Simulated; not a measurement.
# Sc (P6_3/mmc): ballistic conductance

Is Sc (P6_3/mmc) a good ballistic conductor?

Method: plane-wave DFT, PBE, PAW files; ballistic transport by layer matching (Landauer), zero bias.

**1. The starting structure**

It takes space group P6_3/mmc (No. 194, hexagonal). Conventional cell: a = 3.309 Å, b = 3.309 Å, c = 5.268 Å, α = 90.00°, β = 90.00°, γ = 120.00°. Sc has 12 Sc at 3.25 to 3.31 Å nearest.

Coordinates:

```cif
data_structure
_symmetry_space_group_name_H-M 'P6_3/mmc'
_symmetry_Int_Tables_number 194
_cell_length_a 3.3088
_cell_length_b 3.3088
_cell_length_c 5.2680
_cell_angle_alpha 90.000
_cell_angle_beta 90.000
_cell_angle_gamma 120.000
_cell_volume 49.95
loop_
_atom_site_label
_atom_site_type_symbol
_atom_site_symmetry_multiplicity
_atom_site_Wyckoff_symbol
_atom_site_fract_x
_atom_site_fract_y
_atom_site_fract_z
_atom_site_occupancy
Sc1 Sc 2 c 0.33333 0.66667 0.25000 1
```

**2. The bulk crystal**

A single point of the primitive cell comes first: the pressure and the density of states show where the cell and the Fermi level stand, and the states by energy give velocity sums over the whole Fermi surface.

The input, input.yaml:

```yaml
crystal:
  lattice:
    - [3.3088, 0.0, 0.0]
    - [-1.6544, 2.865504856, 0.0]
    - [0.0, 0.0, 5.268]
  atoms:
    - { symbol: Sc, position: [0.3333333333, 0.6666666667, 0.25] }
    - { symbol: Sc, position: [0.6666666667, 0.3333333333, 0.75] }
hamiltonian:
  xc: pbe
scf:
  occupations: { method: fermi_dirac, width: 0.05 }
kpoints:
  mp_grid: { grid: [14, 14, 8] }
output:
  states_by_energy: { minimum_broadening: 0.025 }
  dos: { projected: false, e_range: [-8, 6], de: 0.05 }
  forces: true
  stress: true
  write_potential: true
  write_density: true
  volumetric_format: npy
  elf: true
```

Launch:

```bash
$ dft run input.yaml --threads 8 --pin off --max-ram 14336MiB --backend cpu --events-out ev --progress --plain --runs-dir out
```

Numbers of over 12 decimals in the logs are rounded to 6 here.

The log of the run:

```text
Engine: dft, aarch64-unknown-linux-gnu
Pseudopotentials: kind: paw
Pseudopotential: Sc, paw, valence charge 11, recommended cutoff 420 eV (normal), Sc.paw
Functional definition: PBE
  parameter kappa = 0.804
  parameter beta = 0.066725
  exchange = pbe_x(kappa = kappa, mu = beta*pi^2/3)
  correlation = pbe_c(beta = beta)
Crystal: 2 atoms, lattice volume = 49.948 Å³
Basis set: ecut = 420 eV, 977 PW (Γ), exchange–correlation on 48×48×72 points (8 copies of the dense FFT grid, shifted against one another)
Bands: 15, of which v1, the nominal top of the filled ones, is band 11 counted from 1 (10 counted from 0)
Symmetry: 24 space group operations
Space group: P63/mmc (ITA 194), of the structure as read, at distance tolerance 3.7e-5 Å
k-points: 120 of 1568
Non-local potential: Sc, projectors of the file, l = 0: 3, l = 1: 2, l = 2: 3, l = 3: 1
PAW form: soft (Blöchl's): semilocal exchange-correlation on the pseudo side does not see the compensation charge
PAW one-centre angular grid: Sc, 590 points (default); XC on 64 Gauss nodes
Initial density: superposition of atomic densities (neutral atoms: chi_scale 0, normalization atom), corrected by the library's trained network
Initial wavefunctions: pseudopotential atomic-orbital guess
Functional: x = pbe(κ = 0.804, μ = 0.219515), c = pbe(β = 0.066725)
SCF iter   1: F=—  HF=-4271.630119 eV  |F-HF|=—  |Δ(HF+E_count)|=         —  Δρ=1.95e-3  dr2=1.83e-3  ethr=1.77e-3  ⟨swp⟩=3.3  Hψ=7598  notcnv=0
preconditioner: auto → none  [metal: Δε(μ)=0.009 eV  Ē_g=2.470 eV  σ=0.050 eV  W_gap=0.04  n_scr=8 (ndim 8)  ℏωp=12.9 eV  f_vac=0.000  D(μ)=4.26/eV (n_scr^D=42)  sad-step TF]
SCF iter   2: F=—  HF=-4271.629504 eV  |F-HF|=—  |Δ(HF+E_count)|=   6.15e-4  Δρ=1.19e-3  dr2=7.69e-4  ethr=8.33e-6  ⟨swp⟩=1.0  Hψ=2794  notcnv=0
SCF iter   3: F=—  HF=-4271.629523 eV  |F-HF|=—  |Δ(HF+E_count)|=   1.96e-5  Δρ=1.30e-4  dr2=8.29e-6  ethr=3.50e-6  ⟨swp⟩=2.0  Hψ=2153  notcnv=0
SCF iter   4: F=—  HF=-4271.629493 eV  |F-HF|=—  |Δ(HF+E_count)|=   3.07e-5  Δρ=2.60e-5  dr2=2.73e-7  ethr=3.77e-8  ⟨swp⟩=2.4  Hψ=3085  notcnv=0
iter 5 did not close the SCF: its close was put off for the readings that it lacked (scf_convergence_deferred on its scf_iter line)
SCF iter   5: F=-4271.629493 eV  HF=-4271.629493 eV  |F-HF|=3.74e-9  |Δ(HF+E_count)|=  8.13e-10  Δρ=4.69e-6  dr2=5.01e-9  ethr=1.24e-9  ⟨swp⟩=2.1  Hψ=2932  notcnv=0
SCF iter   6: F=-4271.629493 eV  HF=-4271.629493 eV  |F-HF|=2.73e-11  |Δ(HF+E_count)|=   4.30e-9  Δρ=8.05e-7  dr2=2.44e-10  ethr=2.28e-11  ⟨swp⟩=3.4  Hψ=8257  notcnv=0
SCF 1 converged in 6 iterations: F = -4271.629493 eV  dr2 = 2.44e-10
  greatest PAW one-centre occupation: 0.998 electrons in one spin orbital (limit 2), on the Sc atom at site 1 (counted from 0), in its partial waves of l = 0
NSCF: frozen V_eff on 8 k-points
SCF converged after 6 iterations
Free energy (F): -4271.629493 eV
Harris-Foulkes:  -4271.629493 eV  (|F-HF|=2.73e-11)
Internal energy: -4271.594224 eV  (E = F + TS)
E sigma→0 (E₀):  -4271.611858 eV
Entropy (-TS):   -0.035268 eV (-17.634 meV/atom)
Fermi energy:    9.109946 eV
--- Per-component energies (eV) ---
  E_band       = -341.312895
  E_kinetic    = 520.087743
  E_local      = -1697.072681  (includes V_loc(G=0)·N_el)
  E_nonlocal   = 166.274892
  E_hartree    = 579.284523
  E_xc         = -207.894368
  E_vxc        = -257.262810  (∫ρ·V_xc dr)
  E_paw        = -1910.852000  (= ΣΔE_a)
  E_vpaw       = -231.908464  (= ΣTr[D̂ρ^β])
  E_aug_tail   = 0.000021  (compensation charges beyond the density's cutoff)
  E_ewald      = -1721.422353
  E_smearing   = -0.035268  (= −TS)
  E_closure    = 0.000000  (closes the sum)
  Σ components = -4271.629493   (vs F -4271.629493, Δ=0.00e0)
--- Forces (eV/Å), atoms counted from 1 ---
  atom   1  Sc    -0.00000000     0.00000000     0.00000000
  atom   2  Sc     0.00000000    -0.00000000     0.00000000
  max |Σ_I F_I| component: 0.00e0 eV/Å
--- Stress (GPa, compression-positive) ---
       -0.116171       0.000000       0.000000
        0.000000      -0.116171       0.000000
        0.000000       0.000000      -1.700897
  P = ⅓ Tr σ = -0.6444 GPa (-6.444 kbar)
--- Band table (eV; the first three rows and the last of 120) ---
  k-point 0: bands = [... 7 lower, -18.7503, 4.0079, 7.4545, 9.5326, 10.7035, 10.7035, 10.8221, 11.1127]
  k-point 1: bands = [... 7 lower, -18.7659, 4.1092, 7.2896, 9.5199, 10.6608, 10.6608, 10.7554, 11.0563]
  k-point 2: bands = [... 7 lower, -18.7755, 4.4064, 6.8227, 9.5634, 10.5680, 10.5984, 10.5984, 10.9198]
  k-point 119: bands = [... 7 lower, -18.8209, 8.5736, 8.5736, 9.1281, 9.1281, 9.3653, 9.3653, 11.4332]
```

It took 20 s on 8 threads of Arm Neoverse V1, shared host; peak memory 0.88 GiB.

Numbers from this step:

```
free energy             : -4271.6295 eV
energy at zero smearing : -4271.6119 eV
Fermi energy            : 9.110 eV
pressure                : -0.6444 GPa
```

Cut short of the highest computed levels, where the bands run out. Table of density of states by energy, zero at the Fermi level; read off at these points:

energy (eV), density of states (states/eV a cell) and a bar:
```
   -5.250       0.00 
   -5.000       0.06 
   -4.750       0.15 #
   -4.500       0.21 #
   -4.250       0.27 #
   -4.000       0.31 ##
   -3.750       0.37 ##
   -3.500       0.42 ##
   -3.250       0.48 ###
   -3.000       0.54 ###
   -2.750       0.62 ###
   -2.500       0.71 ####
   -2.250       0.84 ####
   -2.000       1.02 #####
   -1.750       1.35 #######
   -1.500       1.74 #########
   -1.250       1.79 ##########
   -1.000       2.07 ###########
   -0.750       2.12 ###########
   -0.600       2.97 ################
   -0.500       2.36 #############
   -0.250       4.04 ######################
    0.000       4.75 #########################
    0.100       5.59 ##############################
    0.250       2.37 #############
    0.500       1.69 #########
    0.750       1.94 ##########
    1.000       4.65 #########################
```

Electrostatic potential energy in the ac plane at fractional y = 0.333, with atoms of Sc within 0.2 Å of it. With pseudopotentials it is smooth inside the atoms' cores, unlike the true potential.

Ten even steps from '0' (-50 eV) to '9' (11 eV):
```
99999999998888999
99999999887777889
99999998765556788
99999987653223578
89999987520000367
89999986410000257
89999986400000157
89999986410000257
89999987631002467
99999998764445678
99999998876667789
99999999988888899
99999999999999999
99999999999999999
99999999999999999
99999999999999999
99888999999999999
88888899999999999
88777889999999999
88777889999999999
88777889999999999
88878889999999999
98888899999999999
99999999999999999
99999999999999999
99999999999999999
99999999999999999
```
Columns run along a (3.3 Å; values clipped at the 3rd and 97th percentile), rows up along c (5.3 Å). Atoms in or near the plane, at fractional coordinates: Sc at (0.67, 0.75).

Valence density in the ac plane at fractional y = 0.333, with atoms of Sc within 0.2 Å of it. It is the smooth field of the valence electrons, not physical close to the nuclei.

Values in e/Å³, 22 rows by 14 columns, each cell a mean:
```
0.1 0.1 0.1 0.1 0.1 0.1 0.1 0.2 0.2 0.3 0.2 0.2 0.1 0.1
0.1 0.1 0.1 0.1 0.1 0.1 0.2 0.4 0.7 0.9 0.8 0.5 0.3 0.2
0.1 0.1 0.1 0.1 0.1 0.2 0.4 1.1 2.1 2.8 2.5 1.6 0.7 0.3
0.2 0.1 0.1 0.1 0.1 0.3 0.9 2.4 4.4 5.6 5.2 3.5 1.5 0.5
0.2 0.1 0.1 0.1 0.1 0.4 1.4 3.7 6.2 7.2 6.9 5.1 2.4 0.7
0.2 0.1 0.1 0.1 0.2 0.4 1.4 3.8 6.3 7.2 6.9 5.2 2.5 0.7
0.2 0.1 0.1 0.1 0.1 0.3 1.0 2.7 4.9 6.1 5.6 3.9 1.8 0.5
0.1 0.1 0.1 0.1 0.1 0.2 0.5 1.3 2.6 3.4 3.1 1.9 0.9 0.3
0.1 0.1 0.1 0.1 0.1 0.1 0.2 0.5 0.8 1.1 1.0 0.6 0.3 0.2
0.1 0.1 0.1 0.1 0.1 0.1 0.1 0.2 0.2 0.3 0.2 0.2 0.2 0.1
0.1 0.1 0.1 0.1 0.1 0.1 0.1 0.1 0.1 0.1 0.1 0.1 0.1 0.1
0.1 0.1 0.1 0.1 0.1 0.1 0.1 0.1 0.1 0.1 0.1 0.1 0.1 0.1
0.1 0.1 0.1 0.1 0.1 0.1 0.1 0.1 0.1 0.1 0.1 0.1 0.1 0.1
0.1 0.2 0.2 0.2 0.2 0.1 0.1 0.1 0.1 0.1 0.1 0.1 0.1 0.1
0.2 0.3 0.3 0.3 0.2 0.2 0.1 0.1 0.1 0.1 0.1 0.1 0.1 0.1
0.2 0.3 0.4 0.4 0.3 0.2 0.1 0.1 0.1 0.1 0.1 0.1 0.1 0.2
0.2 0.3 0.4 0.4 0.3 0.2 0.1 0.1 0.1 0.1 0.1 0.1 0.1 0.2
0.2 0.3 0.3 0.3 0.2 0.2 0.1 0.1 0.1 0.1 0.1 0.1 0.1 0.1
0.1 0.2 0.2 0.2 0.2 0.1 0.1 0.1 0.1 0.1 0.1 0.1 0.1 0.1
0.1 0.1 0.1 0.1 0.1 0.1 0.1 0.1 0.1 0.1 0.1 0.1 0.1 0.1
0.1 0.1 0.1 0.1 0.1 0.1 0.1 0.1 0.1 0.1 0.1 0.1 0.1 0.1
0.1 0.1 0.1 0.1 0.1 0.1 0.1 0.1 0.1 0.1 0.1 0.1 0.1 0.1
```
Columns run along a (3.3 Å), rows up along c (5.3 Å). Atoms in or near the plane, at fractional coordinates: Sc at (0.67, 0.75).

ELF in the ac plane at fractional y = 0.333, with atoms of Sc within 0.2 Å of it. It is the smooth field of the valence electrons, not physical close to the nuclei.

Ten even steps from '0' (0.06) to '9' (0.75):
```
35666531000000012
24676310012332000
13564200258887410
01453101699999840
01342004898679972
00231015995126983
00231016983005994
00232005996348983
01342002799899961
02454100479999620
13665310035664200
35676420001110001
45666532100000113
44444444332223334
32222234556666554
11000113578887642
00000012468998631
00111001368998520
01222101258998410
01232100258997410
01232101258997410
00111001368998520
00000001368998531
10000012478988642
21111123567777653
33333344444444444
45555543211111223
```
Columns run along a (3.3 Å), rows up along c (5.3 Å). Atoms in or near the plane, at fractional coordinates: Sc at (0.67, 0.75).

The pressure of -0.64 GPa shows that this functional would shrink the cell, by an amount that the stiffness sets; the lattice is kept as given.

**3. Current along the normal of (001)**

The cell is set up so that its first two vectors span the (001) plane. A perfect crystal passes every channel, so the count of right-moving states at the Fermi level is the result. The mesh across the current, 28×28, is finer than the density's, because channels open and close sharply across the zone. Energies from -0.27 to 0.27 eV in steps of 0.036 eV cover the slope of the Fermi function at 300 K, so the program can form a conductance.

input.yaml, the sections that differ from step 2:

```yaml
crystal:
  lattice:
    - [3.3088, 0.0, 0.0]
    - [-1.6544, 2.865504856, 0.0]
    - [0.0, 0.0, 5.268]
  atoms:
    - { symbol: Sc, position: [0.6666666667, 0.3333333333, 0.25] }
    - { symbol: Sc, position: [0.3333333333, 0.6666666667, 0.75] }
output:
  transmission:
    leads: [[0, 0]]
    kmesh: [28, 28]
    e_range: [-0.27, 0.27]
    de: 0.036
# hamiltonian, scf, kpoints: as in step 2
```

The log of the run:

```text
[...]
Crystal: 2 atoms, lattice volume = 49.948 Å³
Basis set: ecut = 420 eV, 977 PW (Γ)
Bands: 15, of which v1, the nominal top of the filled ones, is band 11 counted from 1 (10 counted from 0)
Symmetry: 24 space group operations
[...]
k-points: 120 of 1568
[...]
SCF iter   1: F=—  HF=-4271.630132 eV  |F-HF|=—  |Δ(HF+E_count)|=         —  Δρ=1.94e-3  dr2=1.82e-3  ethr=1.77e-3  ⟨swp⟩=3.3  Hψ=7535  notcnv=0
[...]
SCF iter   6: F=-4271.629498 eV  HF=-4271.629498 eV  |F-HF|=8.55e-11  |Δ(HF+E_count)|=   1.48e-9  Δρ=6.95e-7  dr2=1.57e-10  ethr=3.27e-11  ⟨swp⟩=1.0  Hψ=5418  notcnv=0
SCF 1 converged in 6 iterations: F = -4271.629498 eV  dr2 = 1.57e-10
[...]
transmission: 56 of 560 steps passed
transmission: 112 of 560 steps passed
[...]
transmission: 560 of 560 steps passed
SCF converged after 6 iterations
Free energy (F): -4271.629498 eV
[...]
Internal energy: -4271.594229 eV  (E = F + TS)
E sigma→0 (E₀):  -4271.611864 eV
Entropy (-TS):   -0.035268 eV (-17.634 meV/atom)
Fermi energy:    9.109941 eV
[...]
--- Band table (eV; the first three rows and the last of 120) ---
  k-point 0: bands = [... 7 lower, -18.7503, 4.0079, 7.4545, 9.5326, 10.7035, 10.7035, 10.8221, 11.1127]
  k-point 1: bands = [... 7 lower, -18.7659, 4.1092, 7.2896, 9.5199, 10.6608, 10.6608, 10.7554, 11.0563]
  k-point 2: bands = [... 7 lower, -18.7755, 4.4064, 6.8227, 9.5634, 10.5680, 10.5984, 10.5984, 10.9198]
  k-point 119: bands = [... 7 lower, -18.8209, 8.5736, 8.5736, 9.1281, 9.1281, 9.3653, 9.3653, 11.4332]
--- Transmission ---
  basis      : 85 plane waves across, 7 finite elements along
  points     : 80, standing for a mesh of 28 x 28
  filling    : by the input's occupations and mesh, since the crystals that have channels conduct as metals do. If one of these is a semiconductor, that mesh has misplaced its level
  energies   : 16 from -0.270000 to 0.270000 eV about the Fermi level, 0.036000 eV apart; the leads are filled to 0.000000 eV, and channels, transmission and decay are at 0.018000 eV
  crystal 0  : Sc2, at the sites [0, 0], period 5.2680 Å: whole cells are its period
    offset         : up to 0.0000 Å between an atom of the period and one for which it stands
    filled         : 3.1 meV under the level at which it is neutral
    channels       : 1.461735e0 a spin
    conductance    : 1.1577e15 S/m² at 300 K; may be off by some 0.0 % by where its bands' edges are placed, 1.9 % from the k-mesh, 0.1 % from the distance to neutral
    slowest decay  : 0.0699 /Å at (0.3214, 0.3214)
```

The job ended after 37 s (8 threads; peak memory 0.43 GiB).

This step gave:

```yaml
cell_area: 9.481 Å²
ballistic_conductance_of_the_lead: 1.16e15 S/m²
estimated_errors_of_the_lead_s_conductance: 0, 1.9, 0.1 % (band edges, k-mesh, distance from neutral)
lead_conductance_per_cell: 1.417 G₀
```

Per spin. Table of open channels, zone mean, lead by energy, zero at the Fermi level:

```
energy (eV)  open channels, zone mean, lead
     -0.270                            1.06
     -0.234                            1.11
     -0.198                            1.20
     -0.162                            1.24
     -0.126                            1.31
     -0.090                            1.35
     -0.054                            1.36
     -0.018                            1.43
      0.018                            1.46
      0.054                            1.42
      0.090                            1.35
      0.126                            1.29
      0.162                           0.941
      0.198                           0.628
      0.234                           0.628
      0.270                           0.635
```

Open channels over k1 and k2. At -0.0180 eV from the Fermi level (the log's summary may quote the solved energy on the other side of it).

Ten even steps from '_' (0.00) to '@' (2.00), each cell a mean:
```
@@@@@@@@@@@@@@@@@@@@@@@@@@@@@@@@@@@@@@@@@@@@@@@@@@@@@@@@
@@@@@@@@@@@@##@@@@@@@@##@@@@@@@@@@@@@@@@@@@@@@@@@@@@@@@@
@@@@@@@@****++********++******@@@@@@@@@@@@@@@@--@@@@@@@@
@@@@@@@@++==++++++============++@@@@@@@@@@@@@@__::@@@@@@
@@@@@@**==++======++++++++++++++++++@@@@@@@@@@@@@@@@@@@@
@@@@@@@@++++++++++++++++++++++++++++##@@@@@@@@@@@@@@@@@@
@@@@@@@@==++++++++............++++++++**@@@@@@@@@@@@@@@@
@@@@@@@@++++++++++______________==++++++++@@@@@@@@@@@@@@
@@@@@@**==========________________--==========@@@@@@@@@@
@@@@@@@@++++++++++__________________::++++++++##@@@@@@@@
@@@@@@@@++++++++++____________________..++++++++**@@@@@@
@@@@@@@@@@**++++++++..__________________++++++++++@@@@@@
@@@@@@@@@@@@++++++++++::________________==========##@@@@
@@@@@@@@@@@@%%%%++++++++--______________++++++++++%%@@@@
@@@@@@@@@@@@@@@@@@++++======____________++++++++++@@@@@@
@@@@@@@@@@@@@@@@@@@@**============================@@@@@@
@@@@@@@@@@@@@@@@@@@@@@++++++++++++++++++++++++++++##@@@@
@@@@@@@@::::@@@@@@@@@@%%%%++++++++++++++++++++++++%%@@@@
@@@@@@@@@@..@@@@@@@@@@@@@@@@++++++==++++++++==++++@@@@@@
@@@@@@@@@@@@@@@@@@@@@@@@@@@@@@@@@@**@@@@@@@@**@@@@@@@@@@
@@@@@@@@@@@@@@@@@@@@@@@@@@@@@@@@@@@@@@@@@@@@@@@@@@@@@@@@
@@@@@@@@@@@@@@@@@@@@@@@@@@@@@@@@@@@@@@@@@@@@@@@@@@@@@@@@
```
Columns: k1 (b1) from -0.5 to 0.464; rows upwards: k2 (b2) from -0.5 to 0.464.

K parallel (0, 0); listed up to 1.5 Å⁻¹. Table of Im kz of the slowest decaying states by energy, zero at the Fermi level:

```
energy (eV)  decay 1 (Å⁻¹)  decay 2 (Å⁻¹)  decay 3 (Å⁻¹)
     -0.270          0.352          0.840           1.47
     -0.234          0.347          0.833           1.47
     -0.198          0.341          0.825           1.47
     -0.162          0.335          0.818           1.46
     -0.126          0.328          0.811           1.46
     -0.090          0.321          0.803           1.46
     -0.054          0.314          0.796           1.45
     -0.018          0.306          0.788           1.45
      0.018          0.298          0.780           1.45
      0.054          0.288          0.772           1.44
      0.090          0.278          0.764           1.44
      0.126          0.267          0.755           1.44
      0.162          0.255          0.747           1.43
      0.198          0.242          0.738           1.43
      0.234          0.227          0.730           1.43
      0.270          0.209          0.721           1.42
```

The program's largest error estimate for it is 1.9 %, from the k-mesh.

By hand: G/A = G0 N/A = 7.748×10⁻⁵ S × 1.417 / 9.481×10⁻²⁰ m² = 1.16×10¹⁵ S/m², with N the thermal mean of the channels per spin.

[end of part 1 of 3]

[Logs are printed without paths, hosts, clocks, repeated set-up lines and the standing remarks that a program may print on its own settings, such as how far it seeks lower states.]

[Hosts, paths, dates, database ids (printed as entryN), source tags and the programs' standing remarks are cut or masked in the printed files.]
